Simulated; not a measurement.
# Cost against accuracy in the optics of BeTe, part 2 of 2

How far do the settings move the optical read-outs of BeTe? The cell comes from an older database entry, whose edges can differ from later determinations, mostly by under a per cent.

DFT, r2SCAN, plane-wave PAW, default files, scalar-relativistic, independent-particle optical response without local fields.

So far. Step 5 (Scissors of 1.2 eV): ε∞ goes from 7.24 to 6.22, the least direct gap goes from 3.97 to 5.17 eV, the onset goes from 3.97 to 5.17 eV and the main peak goes from 5.59 to 6.79 eV, at about the same cost.

The database entry behind the starting cell differs from later determinations by our own check (an axis about 1.5 % short against later determinations), so it need not match the best structure at ambient conditions.

## 6. Scissors of 1.6 eV (continued)

The Im ε has structure finer than the step of the table below, so its rows give means over 0.5 eV, whole bins alone (the curve runs from 0 to 14 eV). Peaks (eV: height): base run 5.60: 37.8; scissors of 1.6 eV 7.20: 37.8.

The runs together. Im ε against photon energy; means over each step:

```
photon energy (eV)  base run  scissors of 1.6 eV
               3.5         0                   0
               4.0      1.32                   0
               4.5      6.32                   0
               5.0      13.4                   0
               5.5      28.3               0.680
               6.0      17.7                5.24
               6.5      12.7                11.7
               7.0      8.89                25.7
               7.5      6.13                20.5
               8.0      4.62                13.8
               8.5      3.50                9.56
               9.0      2.64                6.56
               9.5      2.48                4.86
              10.0      2.02                3.72
              10.5      1.67                2.77
              11.0      1.49                2.53
              11.5      1.25                2.09
              12.0      1.06                1.72
              12.5     0.904                1.54
              13.0     0.798                1.29
              13.5     0.685                1.10
```

ε∞ goes from 7.24 to 5.95, the least direct gap goes from 3.97 to 5.57 eV, the onset goes from 3.97 to 5.57 eV and the main peak goes from 5.59 to 7.19 eV, at about the same cost.

## 7. Scissors of 2 eV

File input.yaml:

```yaml
crystal:
  lattice:
    - [0.0, 2.77, 2.77]
    - [2.77, 0.0, 2.77]
    - [2.77, 2.77, 0.0]
  atoms:
    - { symbol: Te, position: [0.75, 0.75, 0.75] }
    - { symbol: Be, position: [0.0, 0.0, 0.0] }
kpoints:
  mp_grid: { grid: [8, 8, 8] }
scf:
  occupations: { method: fixed }
hamiltonian:
  xc: r2scan
  pseudopotentials: { kind: paw }
output:
  optics:
    e_range: [0, 14]
    de: 0.05
    sigma: 0.1
    scissors: 2.0
    nscf_kmesh: { grid: [8, 8, 8] }
    bands: { spectra_wanted_up_to: 14 }
```

Command:

```console
> dft run input.yaml --threads 4 --pin off --max-ram 8192MiB --backend cpu --events-out ev --progress --plain --runs-dir out
```

Numbers of over 12 decimals in the logs are rounded to 6 here.

Log:

```text
[...]
Crystal: 2 atoms, lattice volume = 42.508 Å³
Basis set: ecut = 500 eV, 1067 PW (Γ), exchange–correlation on 120×120×120 points (64 copies of the dense FFT grid, shifted against one another)
Bands: 13, of which v1, the nominal top of the filled ones, is band 9 counted from 1 (8 counted from 0)
[...]
k-points: 29 of 512 (time reversal used)
[...]
SCF 1 converged in 8 iterations: F = -7089.054971 eV  dr2 = 9.60e-13
[...]
SCF converged after 8 iterations
Free energy (F): -7089.054971 eV
[...]
Fermi energy:    7.938795 eV
[...]
(head of the table of spectra)
# eps_inf(xx yy zz) = 5.715331 5.715331 5.715331
# eps_inf_bands = all
# eps_inf_summed_bands(xx yy zz) = 5.643773 5.643773 5.643773
# eps_inf_completed(xx yy zz) = 5.715331 5.715331 5.715331
# k_sum = mesh_cells
# eps2_relative_error = 0.0034
# eps_inf_relative_error = 0.0040
# f_sum_n_eff(xx yy zz) = 10.633725 10.633725 10.633725 of n_electrons = 18.000000
# f_sum_n_eff_momentum_only(xx yy zz) = 7.017508 7.017508 7.017508
# n_bands = 22
# n_bands_set_by = photon_energy
# valid_up_to_ev = 22.156174
# evaluated_top_ev = 64.300000
# all_electron_strengths = true
# band_completion = completed
# lanczos_steps = 6
# wanted_up_to_ev = 14.000000
# change_inside_cells = 0.0001 (estimated)
```

It took 7.8 s on 4 threads of Intel Xeon at 2.70GHz, shared host; peak memory 0.68 GiB.

Numbers from this step:

```
electronic dielectric constant ε∞, mean over x, y and z (by symmetry where fewer were run) : 5.715
absorption onset, first axis (α over 10⁴ cm⁻¹, or the direct gap if that lies higher)      : 5.973 eV
main peak of Im epsilon, first axis                                                        : 7.585 eV
least direct gap on the mesh                                                               : 5.973 eV
spectra valid up to                                                                        : 22.16 eV
```

The Im ε has structure finer than the step of the table below, so its rows give means over 0.5 eV, whole bins alone (the curve runs from 0 to 14 eV). Peaks (eV: height): base run 5.60: 37.8; scissors of 2 eV 7.60: 37.8.

The runs together. Table of Im ε by photon energy; means over each step:

```
photon energy (eV)  base run  scissors of 2 eV
               3.5         0                 0
               4.0      1.32                 0
               4.5      6.32                 0
               5.0      13.4                 0
               5.5      28.3                 0
               6.0      17.7              1.31
               6.5      12.7              6.32
               7.0      8.89              13.4
               7.5      6.13              28.3
               8.0      4.62              17.7
               8.5      3.50              12.7
               9.0      2.64              8.89
               9.5      2.48              6.14
              10.0      2.02              4.62
              10.5      1.67              3.50
              11.0      1.49              2.64
              11.5      1.25              2.48
              12.0      1.06              2.02
              12.5     0.904              1.67
              13.0     0.798              1.49
              13.5     0.685              1.25
```

ε∞ goes from 7.24 to 5.72, the least direct gap goes from 3.97 to 5.97 eV, the onset goes from 3.97 to 5.97 eV and the main peak goes from 5.59 to 7.59 eV, at about the same cost.

## 8. The ladder

Times are for 4 threads of Intel Xeon at 2.70GHz, shared host. The runs compared:

| no. | run | electronic dielectric constant ε∞, mean over x, y and z (by symmetry where fewer were run) | absorption onset, first axis (α over 10⁴ cm⁻¹, or the direct gap if that lies higher) (eV) | main peak of Im epsilon, first axis (eV) | time | memory (GiB) |
| --- | --- | --- | --- | --- | --- | --- |
| 1 | spectrum | 7.241 | 3.973 | 5.585 | 7.8 s | 0.68 |
| 2 | scissors of 0.4 eV | 6.857 | 4.373 | 5.985 | 8.4 s | 0.68 |
| 3 | scissors of 0.8 eV | 6.520 | 4.773 | 6.385 | 7.7 s | 0.68 |
| 4 | scissors of 1.2 eV | 6.221 | 5.173 | 6.785 | 8.9 s | 0.68 |
| 5 | scissors of 1.6 eV | 5.955 | 5.573 | 7.185 | 8.2 s | 0.68 |
| 6 | scissors of 2 eV | 5.715 | 5.973 | 7.585 | 7.8 s | 0.68 |

## 9. Outcome

| Property | Result |
| --- | --- |
| electronic dielectric constant ε∞, mean over x, y and z (by symmetry where fewer were run) (independent particles) | 7.24 |
| absorption onset, first axis (α over 10⁴ cm⁻¹, or the direct gap if that lies higher) | 3.97 eV |
| main peak of Im epsilon, first axis | 5.59 eV |

**Reading.** ε∞ moves most in “scissors of 2 eV” (-21 %), “scissors of 1.6 eV” (-18 %) and “scissors of 1.2 eV” (-14 %). Lines 0.1 eV wide carry a tail of absorption under the direct gap, past the threshold already at 3.90 eV. Across the runs of step 8 the electronic dielectric constant ε∞, mean over x, y and z (by symmetry where fewer were run) runs from 5.72 (scissors of 2 eV) to 7.24 (spectrum). Excitons and phonon-assisted transitions are missing, and so are local fields; r2SCAN gaps are as a rule too small, which pulls the onset down and ε∞ up. In the base run ε includes the program's bounded estimate of what the bands above those summed add. Spin-orbit coupling is left out although heavy atoms are present.

[Logs are printed without paths, hosts, clocks, repeated set-up lines and the standing remarks that a program may print on its own settings, such as how far it seeks lower states.]

[Hosts, paths, dates, database ids (printed as entryN), source tags and the programs' standing remarks are cut or masked in the printed files.]
